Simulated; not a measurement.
# AlN (P6_3mc): Sb_N-Si_Al, q = 0

One charge state (0) of a complex in AlN (P6_3mc), run in a cell of 72 host atoms with 1 N and 1 Al taken out and 1 Sb and 1 Si put in.

Calculated with an electronic-structure code; plane-wave PAW DFT, r2SCAN; relaxation and single points of a defect supercell.

## 1. Starting point

The cell holds 72 atoms: 35 Al, 35 N, 1 Sb and 1 Si. Its edges and angles: a = 9.320 Å, b = 9.320 Å, c = 9.956 Å, α = 90.0°, β = 90.0°, γ = 120.0°. It derives from AlN (space group P6_3mc). Nearest the centre at fractional (0.667, 0.500, 0.470): Sb35 at 0.94 Å, Si58 at 0.94 Å, Al33 at 2.37 Å, N64 at 2.37 Å, Al26 at 2.39 Å, N67 at 2.39 Å, N59 at 2.39 Å, Al34 at 2.39 Å.

Coordinates:

```xyz
72
Lattice="9.3196 0.0000 0.0000 -4.6598 8.0710 0.0000 0.0000 0.0000 9.9565" Properties=species:S:1:pos:R:3 pbc="T T T"
Al    1.5533    0.8968    2.4852
Al    0.0000    1.7936    4.9743
N     1.5533    0.8968    4.3848
N     0.0000    1.7936    1.8957
Al    1.5533    0.8968    7.4634
Al    0.0000    1.7936    9.9525
N     1.5533    0.8968    9.3631
N     0.0000    1.7936    6.8739
Al    0.0000    3.5871    2.4852
Al   -1.5533    4.4839    4.9743
N     0.0000    3.5871    4.3848
N    -1.5533    4.4839    1.8957
Al    0.0000    3.5871    7.4634
Al   -1.5533    4.4839    9.9525
N     0.0000    3.5871    9.3631
N    -1.5533    4.4839    6.8739
Al   -1.5533    6.2774    2.4852
Al   -3.1065    7.1742    4.9743
N    -1.5533    6.2774    4.3848
N    -3.1065    7.1742    1.8957
Al   -1.5533    6.2774    7.4634
Al   -3.1065    7.1742    9.9525
N    -1.5533    6.2774    9.3631
N    -3.1065    7.1742    6.8739
Al    4.6598    0.8968    2.4852
Al    3.1065    1.7936    4.9743
N     4.6598    0.8968    4.3848
N     3.1065    1.7936    1.8957
Al    4.6598    0.8968    7.4634
Al    3.1065    1.7936    9.9525
N     4.6598    0.8968    9.3631
N     3.1065    1.7936    6.8739
Al    3.1065    3.5871    2.4852
Al    1.5533    4.4839    4.9743
Sb    3.1065    3.5871    4.3848
N     1.5533    4.4839    1.8957
Al    3.1065    3.5871    7.4634
Al    1.5533    4.4839    9.9525
N     3.1065    3.5871    9.3631
N     1.5533    4.4839    6.8739
Al    1.5533    6.2774    2.4852
Al    0.0000    7.1742    4.9743
N     1.5533    6.2774    4.3848
N     0.0000    7.1742    1.8957
Al    1.5533    6.2774    7.4634
Al    0.0000    7.1742    9.9525
N     1.5533    6.2774    9.3631
N     0.0000    7.1742    6.8739
Al    7.7663    0.8968    2.4852
Al    6.2130    1.7936    4.9743
N     7.7663    0.8968    4.3848
N     6.2130    1.7936    1.8957
Al    7.7663    0.8968    7.4634
Al    6.2130    1.7936    9.9525
N     7.7663    0.8968    9.3631
N     6.2130    1.7936    6.8739
Al    6.2130    3.5871    2.4852
Si    4.6598    4.4839    4.9743
N     6.2130    3.5871    4.3848
N     4.6598    4.4839    1.8957
Al    6.2130    3.5871    7.4634
Al    4.6598    4.4839    9.9525
N     6.2130    3.5871    9.3631
N     4.6598    4.4839    6.8739
Al    4.6598    6.2774    2.4852
Al    3.1065    7.1742    4.9743
N     4.6598    6.2774    4.3848
N     3.1065    7.1742    1.8957
Al    4.6598    6.2774    7.4634
Al    3.1065    7.1742    9.9525
N     4.6598    6.2774    9.3631
N     3.1065    7.1742    6.8739
```

Known beforehand: the electronic dielectric constant, (4.49, 4.49, 4.72), and the static one, (8.15, 8.15, 9.65), computed on the host (DFPT, PBEsol, on the r2SCAN cell), and a cell off the functional's own equilibrium shifts the ionic part.

The cell's shortest repeat is 9.3 Å.

The run is spin-polarised, with the moment locked to 1 μB.

## 2. Geometry, r2SCAN

Each atom starts 0.05 Å or so off its site in a random direction: a symmetric start keeps its symmetry, and would miss off-centre moves and Jahn–Teller distortions. Forces are taken at one point at (¼, ¼, ¼). The electron count is odd, so at least one spin is unpaired; this run locks the moment at 1 μB.

Input file q0_M1.relax/input.yaml:

```yaml
crystal:
  lattice:
    - [3.10652185, 3.0e-08, 0.0]
    - [-1.55326095, 2.69032682, 0.0]
    - [0.0, 0.0, 4.97823886]
  atoms:
    - { symbol: Al, position: [0.66666667, 0.33333333, 0.49920333] }
    - { symbol: Al, position: [0.33333333, 0.66666667, 0.99920333] }
    - { symbol: "N", position: [0.66666667, 0.33333333, 0.88079667] }
    - { symbol: "N", position: [0.33333333, 0.66666667, 0.38079667] }
  supercell: [3, 3, 2]
  defects:
    - { substitution: { at: 34, symbol: Sb } }
    - { substitution: { at: 57, symbol: Si } }
basis:
  ecutwfc: 500
  xc_grid: 2
hamiltonian:
  xc: r2scan
  pseudopotentials: { kind: paw, paw: { folder: soft_1 } }
kpoints:
  mp_grid: { grid: [1, 1, 1], shift: [0.25, 0.25, 0.25] }
magnetization:
  spin_polarized: true
  initial_magnetization: 1
  spin_locking: { lock_magnetization: hard }
scf:
  occupations: { method: fixed }
  max_iter: 80
output:
  forces: true
  charged_corrections:
    epsilon: [4.49, 4.49, 4.72]
    static_epsilon: [8.15, 8.15, 9.65]
    defect_position: [0.666667, 0.5, 0.47]
relax:
  f_tol: 0.02
  max_steps: 80
  random_displacement: { amplitude: 0.05, seed: 5267 }
checkpoint:
  write: "../q0_M1.relax.run"
  compress: false
  write_wavefunctions: true
  write_every: 100000
```

Run with:

```bash
dft run input.yaml --threads 4 --pin off --max-ram 7536MiB --backend cpu --events-out ev --progress --plain --runs-dir out
```

Numbers of over 12 decimals in the logs are rounded to 6 here.

What it wrote:

```text
[... repeated set-up lines and file paths are left out, and long positions are rounded to six places ...]
Warning: This run holds its total moment fixed (magnetization.spin_locking.lock_magnetization: hard) and mixes its density by anderson or broyden (scf.mixing.algorithm, typed or taken by auto). [...]
Engine: dft, aarch64-unknown-linux-gnu
Pseudopotentials: kind: paw
Pseudopotential: Al, paw, valence charge 3, recommended cutoff 500 eV (meta_gga), soft_1/Al.paw
Pseudopotential: N, paw, valence charge 5, recommended cutoff 500 eV (meta_gga), soft_1/N.paw
Pseudopotential: Sb, paw, valence charge 15, recommended cutoff 500 eV (meta_gga), soft_1/Sb.paw
Pseudopotential: Si, paw, valence charge 4, recommended cutoff 500 eV (meta_gga), soft_1/Si.paw
Functional definition: r2SCAN
  parameter k0 = 0.174
  parameter k1 = 0.065
  parameter a1 = 4.9479
  exchange = r2scan_x(k0 = k0, k1 = k1, a1 = a1)
  correlation = r2scan_c
Crystal: 72 atoms, lattice volume = 748.907 Å³
Basis set: ecut = 500 eV, 18913 PW (Γ), exchange–correlation on 144×144×150 points (8 copies of the dense FFT grid, shifted against one another)
Bands: 222, of which v1, the nominal top of the filled ones, is band 150 counted from 1 (149 counted from 0)
Symmetry: 1 space group operations
k-points: 1
Non-local potential: Al, projectors of the file, l = 0: 2, l = 1: 2, l = 2: 1
Non-local potential: N, projectors of the file, l = 0: 2, l = 1: 2, l = 2: 1
Non-local potential: Sb, projectors of the file, l = 0: 2, l = 1: 2, l = 2: 2, l = 3: 1
Non-local potential: Si, projectors of the file, l = 0: 2, l = 1: 2, l = 2: 1
PAW form: soft (Blöchl's): semilocal exchange-correlation on the pseudo side does not see the compensation charge
PAW frozen core: Al, regenerated for the run's functional (the file was generated under x = pbe(κ = 0.804, μ = 0.219515), c = pbe(β = 0.066725))
PAW frozen core: N, regenerated for the run's functional (the file was generated under x = pbe(κ = 0.804, μ = 0.219515), c = pbe(β = 0.066725))
PAW frozen core: Sb, regenerated for the run's functional (the file was generated under x = pbe(κ = 0.804, μ = 0.219515), c = pbe(β = 0.066725))
PAW frozen core: Si, regenerated for the run's functional (the file was generated under x = pbe(κ = 0.804, μ = 0.219515), c = pbe(β = 0.066725))
PAW one-centre angular grid: Al, 302 points (default); XC on 160 Gauss nodes
PAW one-centre angular grid: N, 302 points (default); XC on 160 Gauss nodes
PAW one-centre angular grid: Sb, 590 points (default); XC on 160 Gauss nodes
PAW one-centre angular grid: Si, 302 points (default); XC on 160 Gauss nodes
Initial density: superposition of atomic densities (chi_scale 0.1, normalization cell, long waves kept (reshape's long-wave potential 0.33 eV rms))
Starting moments: Σ|m| = 1 μB on 72 of 72 sites
Initial wavefunctions: pseudopotential atomic-orbital guess
Functional: x = r2scan, c = r2scan; τ floored in thin density (d = 2e-4 eV/Å³)
SCF iter   1: F=—  HF=-39645.272660 eV  |F-HF|=—  |Δ(HF+E_count)|=         —  Δρ=6.60e-2 (↑6.54e-2 ↓6.60e-2)  dr2=1.61e2  dr2_τ=4.66e0  dr2_m=4.43e-2  M=1.000 μB ∫|m|=1.005 μB  β_m=1.20  ethr=3.10e-3  ⟨swp⟩=5.0  Hψ=1510  notcnv=0  defer=140
preconditioner: auto → Resta (q_TF=auto, 2.341 Å⁻¹)  ε∞=3.3  [insulator: Δε(μ)=0.229 eV  Ē_g=15.146 eV  n_scr=162 (ndim 8)  ℏωp=23.1 eV  f_vac=0.000  ε∞_Penn≈3.3]
spin=Collinear: Resta preconditioning applied to the charge; magnetization (m = ρ↑ − ρ↓) channel mixes plain (no charge-response kernel on spin).
SCF iter   2: F=—  HF=-39614.444911 eV  |F-HF|=—  |Δ(HF+E_count)|=    3.08e1  Δρ=3.45e-2 (↑3.45e-2 ↓3.45e-2)  dr2=4.52e1  dr2_τ=3.57e-1  dr2_m=2.14e-3  M=1.000 μB ∫|m|=1.124 μB  β_m=1.20  ethr=3.10e-3  ⟨swp⟩=3.0  Hψ=764  notcnv=0  defer=140  κ⁻¹=1.0e0(r=1)
SCF iter   3: F=—  HF=-39609.960396 eV  |F-HF|=—  |Δ(HF+E_count)|=    4.48e0  Δρ=1.75e-2 (↑1.75e-2 ↓1.75e-2)  dr2=6.30e0  dr2_τ=5.80e-2  dr2_m=1.10e-3  M=1.000 μB ∫|m|=1.216 μB  β_m=1.20  ethr=3.10e-3  ⟨swp⟩=3.0  Hψ=694  notcnv=0  defer=140  κ⁻¹=6.3e-2(r=2)
SCF iter   4: F=—  HF=-39610.455502 eV  |F-HF|=—  |Δ(HF+E_count)|=   4.95e-1  Δρ=1.14e-2 (↑1.13e-2 ↓1.14e-2)  dr2=2.04e0  dr2_τ=2.78e-2  dr2_m=4.82e-4  M=1.000 μB ∫|m|=1.182 μB  β_m=1.20  ethr=2.11e-3  ⟨swp⟩=3.0  Hψ=397  notcnv=0  defer=139  κ⁻¹=7.7e-3(r=3)
SCF iter   5: F=—  HF=-39610.582056 eV  |F-HF|=—  |Δ(HF+E_count)|=   1.27e-1  Δρ=1.52e-3 (↑1.52e-3 ↓1.52e-3)  dr2=7.68e-2  dr2_τ=7.96e-4  dr2_m=3.77e-4  M=1.000 μB ∫|m|=1.148 μB  β_m=1.20  ethr=6.84e-4  ⟨swp⟩=3.0  Hψ=511  notcnv=0  defer=141  κ⁻¹=1.1e-4(r=4)
SCF iter   6: F=—  HF=-39610.582447 eV  |F-HF|=—  |Δ(HF+E_count)|=   3.91e-4  Δρ=7.53e-4 (↑7.53e-4 ↓6.90e-4)  dr2=1.27e-2  dr2_τ=1.71e-4  dr2_m=2.73e-4  M=1.000 μB ∫|m|=1.153 μB  β_m=1.20  ethr=2.57e-5  ⟨swp⟩=3.5  Hψ=615  notcnv=0  defer=141  κ⁻¹=8.0e-5(r=5)
SCF iter   7: F=—  HF=-39610.586101 eV  |F-HF|=—  |Δ(HF+E_count)|=   3.65e-3  Δρ=3.31e-4 (↑3.31e-4 ↓3.19e-4)  dr2=2.02e-3  dr2_τ=2.40e-5  dr2_m=3.87e-5  M=1.000 μB ∫|m|=1.152 μB  β_m=1.20  ethr=4.25e-6  ⟨swp⟩=3.0  Hψ=538  notcnv=0  defer=141  κ⁻¹=1.2e-5(r=6)
SCF iter   8: F=—  HF=-39610.585910 eV  |F-HF|=—  |Δ(HF+E_count)|=   1.90e-4  Δρ=2.17e-4 (↑2.16e-4 ↓2.17e-4)  dr2=8.22e-4  dr2_τ=1.12e-5  dr2_m=7.10e-6  M=1.000 μB ∫|m|=1.148 μB  β_m=1.20  ethr=6.75e-7  ⟨swp⟩=2.0  Hψ=742  notcnv=0  defer=141  κ⁻¹=4.5e-6(r=7)
SCF iter   9: F=—  HF=-39610.586117 eV  |F-HF|=—  |Δ(HF+E_count)|=   2.07e-4  Δρ=6.86e-5 (↑6.19e-5 ↓6.86e-5)  dr2=1.10e-4  dr2_τ=1.04e-6  dr2_m=2.91e-6  M=1.000 μB ∫|m|=1.147 μB  β_m=1.20  ethr=2.75e-7  ⟨swp⟩=2.0  Hψ=611  notcnv=0  defer=141  κ⁻¹=7.3e-7(r=8)
SCF iter  10: F=—  HF=-39610.586144 eV  |F-HF|=—  |Δ(HF+E_count)|=   2.69e-5  Δρ=2.95e-5 (↑2.95e-5 ↓2.89e-5)  dr2=2.81e-5  dr2_τ=1.90e-7  dr2_m=1.86e-7  M=1.000 μB ∫|m|=1.147 μB  β_m=1.20  ethr=3.69e-8  ⟨swp⟩=2.5  Hψ=600  notcnv=0  defer=141  κ⁻¹=4.8e-7(r=8)
SCF iter  11: F=—  HF=-39610.586141 eV  |F-HF|=—  |Δ(HF+E_count)|=   2.51e-6  Δρ=1.40e-5 (↑1.14e-5 ↓1.40e-5)  dr2=3.26e-6  dr2_τ=5.32e-8  dr2_m=1.98e-7  M=1.000 μB ∫|m|=1.147 μB  β_m=1.20  ethr=3.34e-9  ⟨swp⟩=4.5  Hψ=1340  notcnv=0  κ⁻¹=1.2e-6(r=8)
SCF iter  12: F=—  HF=-39610.586143 eV  |F-HF|=—  |Δ(HF+E_count)|=   1.60e-6  Δρ=7.60e-6 (↑7.60e-6 ↓6.46e-6)  dr2=9.26e-7  dr2_τ=1.62e-8  dr2_m=4.70e-8  M=1.000 μB ∫|m|=1.147 μB  β_m=1.20  ethr=1.09e-9  ⟨swp⟩=4.0  Hψ=1334  notcnv=0  κ⁻¹=2.2e-7(r=8)
SCF iter  13: F=-39610.586143 eV  HF=-39610.586143 eV  |F-HF|=1.79e-7  |Δ(HF+E_count)|=   2.15e-7  Δρ=5.41e-6 (↑5.41e-6 ↓4.73e-6)  dr2=5.69e-7  dr2_τ=8.08e-9  dr2_m=8.72e-9  M=1.000 μB ∫|m|=1.147 μB  ethr=3.10e-10  ⟨swp⟩=4.0  Hψ=1042  notcnv=0
[...]
relax step   6: F+E_penalty+E_count = -39627.62153465 eV  Δ(F+E_penalty+E_count) = -1.889e-2 eV  max|allowed force component| = 7.914e-2 eV/Å  Δτ_max = 0.0206 Å  (6 SCF iters, dr2 threshold 1.25e-5 eV, accepted)
relax step   7: F+E_penalty+E_count = -39627.62275308 eV  Δ(F+E_penalty+E_count) = -1.218e-3 eV  max|allowed force component| = 2.630e-2 eV/Å  Δτ_max = 0.0039 Å  (8 SCF iters, accepted)
relax step   8: F+E_penalty+E_count = -39627.62276414 eV  Δ(F+E_penalty+E_count) = -1.106e-5 eV  max|allowed force component| = 2.578e-2 eV/Å  Δτ_max = 0.0050 Å  (7 SCF iters, accepted)
SCF iter   1: F=—  HF=-39627.623495 eV  |F-HF|=—  |Δ(HF+E_count)|=         —  Δρ=7.01e-5 (↑7.01e-5 ↓7.01e-5)  dr2=1.54e-4  dr2_τ=1.25e-4  dr2_m=3.79e-7  M=1.000 μB ∫|m|=1.116 μB  β_m=1.20  ethr=4.37e-7  ⟨swp⟩=4.5  Hψ=858  notcnv=0  defer=141
SCF iter   2: F=—  HF=-39627.623496 eV  |F-HF|=—  |Δ(HF+E_count)|=   3.29e-7  Δρ=5.12e-5 (↑5.11e-5 ↓5.12e-5)  dr2=8.11e-5  dr2_τ=2.09e-7  dr2_m=5.20e-9  M=1.000 μB ∫|m|=1.116 μB  β_m=1.20  ethr=5.15e-8  ⟨swp⟩=2.0  Hψ=679  notcnv=0  defer=135  κ⁻¹=1.0e0(r=1)
SCF iter   3: F=—  HF=-39627.622981 eV  |F-HF|=—  |Δ(HF+E_count)|=   5.15e-4  Δρ=2.34e-5 (↑2.34e-5 ↓2.34e-5)  dr2=1.55e-5  dr2_τ=8.07e-8  dr2_m=6.80e-9  M=1.000 μB ∫|m|=1.116 μB  β_m=1.20  ethr=2.71e-8  ⟨swp⟩=2.0  Hψ=609  notcnv=0  defer=133  κ⁻¹=1.8e-1(r=2)
SCF iter   4: F=—  HF=-39627.622979 eV  |F-HF|=—  |Δ(HF+E_count)|=   1.70e-6  Δρ=9.85e-6 (↑9.85e-6 ↓9.82e-6)  dr2=1.79e-6  dr2_τ=1.59e-8  dr2_m=8.71e-10  M=1.000 μB ∫|m|=1.116 μB  β_m=1.20  ethr=5.18e-9  ⟨swp⟩=2.0  Hψ=610  notcnv=0  defer=133  κ⁻¹=4.1e-3(r=3)
SCF iter   5: F=—  HF=-39627.622980 eV  |F-HF|=—  |Δ(HF+E_count)|=   2.14e-7  Δρ=4.21e-6 (↑4.21e-6 ↓4.21e-6)  dr2=2.94e-7  dr2_τ=2.60e-9  dr2_m=1.03e-9  M=1.000 μB ∫|m|=1.116 μB  β_m=1.20  ethr=5.99e-10  ⟨swp⟩=2.0  Hψ=529  notcnv=0  defer=133  κ⁻¹=3.6e-4(r=4)
SCF iter   6: F=—  HF=-39627.622980 eV  |F-HF|=—  |Δ(HF+E_count)|=   4.03e-8  Δρ=1.42e-6 (↑1.41e-6 ↓1.42e-6)  dr2=3.62e-8  dr2_τ=4.06e-10  dr2_m=1.17e-9  M=1.000 μB ∫|m|=1.116 μB  β_m=1.20  ethr=3.34e-11  ⟨swp⟩=4.0  Hψ=1268  notcnv=0  κ⁻¹=1.9e-4(r=5)
SCF iter   7: F=-39627.622980 eV  HF=-39627.622980 eV  |F-HF|=4.68e-9  |Δ(HF+E_count)|=   2.04e-8  Δρ=5.61e-7 (↑5.56e-7 ↓5.61e-7)  dr2=6.17e-9  dr2_τ=5.52e-11  dr2_m=3.60e-11  M=1.000 μB ∫|m|=1.116 μB  ethr=1.21e-11  ⟨swp⟩=3.0  Hψ=1050  notcnv=0
SCF 9 converged in 7 iterations: F = -39627.622980 eV  dr2 = 6.17e-9
relax step   9: F+E_penalty+E_count = -39627.62297963 eV  Δ(F+E_penalty+E_count) = -2.155e-4 eV  max|allowed force component| = 3.954e-3 eV/Å  Δτ_max = 0.0021 Å  (7 SCF iters, accepted)
NSCF: frozen V_eff on 1 k-points
the band table was solved once a step of the walk had ended and its energy, with any forces and stress, was formed, with the checks that follow a solve (2414 applications of the Hamiltonian). They found nothing against the state; [...]
iter 1 solved again at ethr=2.07e-12 eV; its pass at ethr=3.10e-3 eV (dr2=6.19e-9 eV) is discarded
SCF iter   1: F=—  HF=-39627.622980 eV  |F-HF|=—  |Δ(HF+E_count)|=         —  Δρ=5.61e-7 (↑5.56e-7 ↓5.61e-7)  dr2=6.17e-9  dr2_τ=5.51e-11  dr2_m=3.59e-11  M=1.000 μB ∫|m|=1.116 μB  β_m=1.20  ethr=2.07e-12  ⟨swp⟩=2.0  Hψ=1527  notcnv=0
SCF iter   2: F=-39627.622980 eV  HF=-39627.622980 eV  |F-HF|=2.84e-9  |Δ(HF+E_count)|=   2.94e-9  Δρ=4.18e-7 (↑4.17e-7 ↓4.18e-7)  dr2=3.31e-9  dr2_τ=2.90e-11  dr2_m=1.59e-12  M=1.000 μB ∫|m|=1.116 μB  ethr=2.06e-12  ⟨swp⟩=3.0  Hψ=757  notcnv=0
SCF 10 converged in 2 iterations: F = -39627.622980 eV  dr2 = 3.31e-9
NSCF: frozen V_eff on 1 k-points
the band table was solved once a step of the walk had ended and its energy, with any forces and stress, was formed, with the checks that follow a solve (1592 applications of the Hamiltonian). They found nothing against the state; [...]
SCF converged after 2 iterations
Stability not checked: this state was not tested for a lower state beside it, because the mixer in use, unlike msr1, does not test its closes by its own steps (another_mixer; see scf.mixing.algorithm and scf.lower_state_search)
Magnetization: 1.0000 μB (150.0000 up, 149.0000 down)
Absolute magnetization: 1.1210 μB (∫|ρ↑−ρ↓|, with the PAW one-centre terms)
Spin contamination: 0.0037 ħ² per cell (⟨S²⟩ above its minimum at these occupations)
Per-site moments (μB) at R_I (Å): [(3.8245562911280384e-5, 0.779121), (6.690421107108849e-5, 0.780652), (0.000536148, 0.765544), [... 69 left out ...]
Free energy (F): -39627.622980 eV
Harris-Foulkes:  -39627.622980 eV  (|F-HF|=2.84e-9)
Internal energy: -39627.622980 eV  (E = F + TS)
E sigma→0 (E₀):  -39627.622980 eV
Fermi energy:    10.478564 (↑ 10.478564, ↓ 8.870244) eV
--- Per-component energies (eV) ---
  E_band       = 348.701507
  E_kinetic    = 5769.919819
  E_local      = -9076.195634  (includes V_loc(G=0)·N_el)
  E_nonlocal   = 1948.288695
  E_hartree    = 3507.526731
  E_xc         = -3528.146860
  E_vxc        = -4292.268406  (∫ρ·V_xc dr)
  E_paw        = -26267.686620  (= ΣΔE_a)
  E_vpaw       = -1244.622606  (= ΣTr[D̂ρ^β])
  E_aug_tail   = 0.000341  (compensation charges beyond the density's cutoff)
  E_vtau       = 228.525863  (kinetic-family band-sum trace: ∫τ·v_τ [+ j·A + Jᵃ·Aᵃ] dr)
  E_ewald      = -11978.620523
  E_core_change = -2.708928  (= ΣΔE_core)
  E_smearing   = -0.000000  (= −TS)
  E_closure    = 0.000000  (closes the sum)
  Σ components = -39627.622980   (vs F -39627.622980, Δ=0.00e0)
--- Forces (eV/Å), atoms counted from 1 ---
  atom   1  Al     0.00060243     0.00031301     0.00022267
  atom   2  Al     0.00015682    -0.00099900    -0.00076511
  [... 23 atoms left out ...]
  atom  26  Al    -0.00068094     0.00017468    -0.00052235
  [... 6 atoms left out ...]
  atom  33  Al     0.00020906    -0.00068712    -0.00096886
  atom  34  Al     0.00021685    -0.00143297     0.00032783
  atom  35  Sb    -0.00100771    -0.00048448     0.00123248
  [... 1 atom left out ...]
  atom  37  Al    -0.00239227    -0.00177399     0.00247061
  [... 20 atoms left out ...]
  atom  58  Si    -0.00082547    -0.00233208     0.00206875
  atom  59  N     -0.00025488     0.00089454     0.00003118
  atom  60  N      0.00018136    -0.00025729    -0.00281925
  [... 3 atoms left out ...]
  atom  64  N      0.00215750     0.00166420    -0.00427331
  [... 2 atoms left out ...]
  atom  67  N      0.00107648     0.00219793     0.00016530
  [... 5 atoms left out ...]
  max |Σ_I F_I| component: 2.28e-2 eV/Å
--- Band table (eV) ---
  k-point 0 ↑: bands = ["-18.5056", "-18.4864", "-18.4790", "-18.4191", [... 214 left out ...] "18.2516", "18.3890", "18.4986", "18.6329"]
  k-point 0 ↓: bands = ["-18.5053", "-18.4865", "-18.4786", "-18.4192", [... 214 left out ...] "18.2734", "18.4187", "18.5183", "18.6458"]
--- Relaxed structure (9 steps of the walk, 9 accepted, 0 SCFs on fresh bases) ---
  F+E_penalty+E_count = -39627.62297963 eV   max|allowed force component| = 3.954e-3 eV/Å
  atoms:
    - { symbol: Al, position: [0.222393, 0.110009, 0.250700] }
    - { symbol: Al, position: [0.110952, 0.222420, 0.499723] }
    [... 23 atoms left out ...]
    - { symbol: Al, position: [0.420449, 0.178060, 0.516858] }
    [... 6 atoms left out ...]
    - { symbol: Al, position: [0.554590, 0.444036, 0.193425] }
    - { symbol: Al, position: [0.421030, 0.576453, 0.516877] }
    - { symbol: Sb, position: [0.569581, 0.451683, 0.435024] }
    [... 1 atom left out ...]
    - { symbol: Al, position: [0.552834, 0.443334, 0.743123] }
    [... 20 atoms left out ...]
    - { symbol: Si, position: [0.842076, 0.587935, 0.519212] }
    - { symbol: N, position: [0.891784, 0.443092, 0.437509] }
    - { symbol: N, position: [0.786675, 0.559988, 0.174403] }
    [... 3 atoms left out ...]
    - { symbol: N, position: [0.785551, 0.559634, 0.698768] }
    [... 2 atoms left out ...]
    - { symbol: N, position: [0.891535, 0.782639, 0.437754] }
    [... 5 atoms left out ...]
```

Wall time 5.5 min (4 threads of Arm Neoverse V1, shared host); peak memory 2.8 GiB; 21 min of CPU time.

Relaxation path:

| step | energy less that of the first step (eV) | largest force component (eV/Å) |
| --- | --- | --- |
| 1 | 0.0000 | 19.8127 |
| 2 | -10.7976 | 9.3100 |
| 3 | -15.0617 | 3.6424 |
| 4 | -16.9058 | 0.7966 |
| 5 | -17.0165 | 0.4476 |
| 6 | -17.0354 | 0.0791 |
| 7 | -17.0366 | 0.0263 |
| 8 | -17.0366 | 0.0258 |
| 9 | -17.0368 | 0.0040 |

The atoms that moved most (Å, from the sites as typed, ahead of the random displacement, the mean shift of all atoms taken out):

| atom | dx | dy | dz | length |
| --- | --- | --- | --- | --- |
| Al33 | -0.002 | -0.003 | -0.560 | 0.560 |
| Si58 | 0.453 | 0.261 | 0.195 | 0.558 |
| Al26 | -0.013 | -0.356 | 0.171 | 0.396 |
| Al34 | -0.311 | 0.169 | 0.171 | 0.393 |
| N60 | 0.067 | 0.036 | -0.160 | 0.177 |
| N28 | -0.007 | -0.080 | -0.139 | 0.161 |
| N36 | -0.067 | 0.029 | -0.138 | 0.156 |
| N32 | -0.001 | -0.080 | 0.132 | 0.155 |

The largest force component ends at 0.0040 eV/Å, within the tolerance of 0.02 eV/Å. The energy fell by 17.04 eV, counted from the randomly displaced start.

The atoms nearest to the centre after the run:

| atom | distance (Å) |
| --- | --- |
| Sb35 | 0.857 |
| Si58 | 1.498 |
| N59 | 2.429 |
| N67 | 2.432 |
| N64 | 2.472 |
| Al34 | 2.756 |
| Al26 | 2.757 |
| Al37 | 2.870 |
| Al33 | 2.898 |

(Part 1 of 2 ends here.)

[Logs are printed without paths, hosts, clocks, repeated set-up lines and the standing remarks that a program may print on its own settings, such as how far it seeks lower states.]

[Hosts, paths, dates, database ids (printed as entryN), source tags and the programs' standing remarks are cut or masked in the printed files.]

[A defect's name tells the site on which it was built; relaxed atoms can leave that site.]

[For some hosts the program warned that the k-mesh of the response run may be too coarse for force constants and the static dielectric constant; such warnings are not shown here.]
